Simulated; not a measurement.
Computed results, one entry a study.

```json
{"subject": "ScF3 (Pm-3m): the cell at rest", "lattice_ang": [[3.9729, 0.0, 0.0], [0.0, 3.9729, 0.0], [0.0, 0.0, 3.9729]], "atoms": [["Sc", 0.0, 0.0, 0.0], ["F", 0.5, 0.0, 1.0], ["F", 1.0, 0.5, 1.0], ["F", 1.0, 0.0, 0.5]], "method": "DFT LDA, scalar-relativistic, plane waves, PAW", "program": "unnamed code", "settings_of_one_run": "cutoff 420 eV, 8×8×8 k-mesh, fixed occupations", "cost": "3 runs, 19 s in all on 4 threads of Arm Neoverse N1, shared host (the runs of this entry)", "results": {"space_group_after_relaxation_within_0p01_a": "Pm-3m", "lattice_constant_a": "3.973 Å", "lattice_constant_b": "3.973 Å", "lattice_constant_c": "3.973 Å", "volume_per_atom": "15.7 Å³", "gap_on_the_k_mesh": "6.36 eV"}}
```

[Logs are printed without paths, hosts, clocks, repeated set-up lines and the standing remarks that a program may print on its own settings, such as how far it seeks lower states.]

[Hosts, paths, dates, database ids (printed as entryN), source tags and the programs' standing remarks are cut or masked in the printed files.]
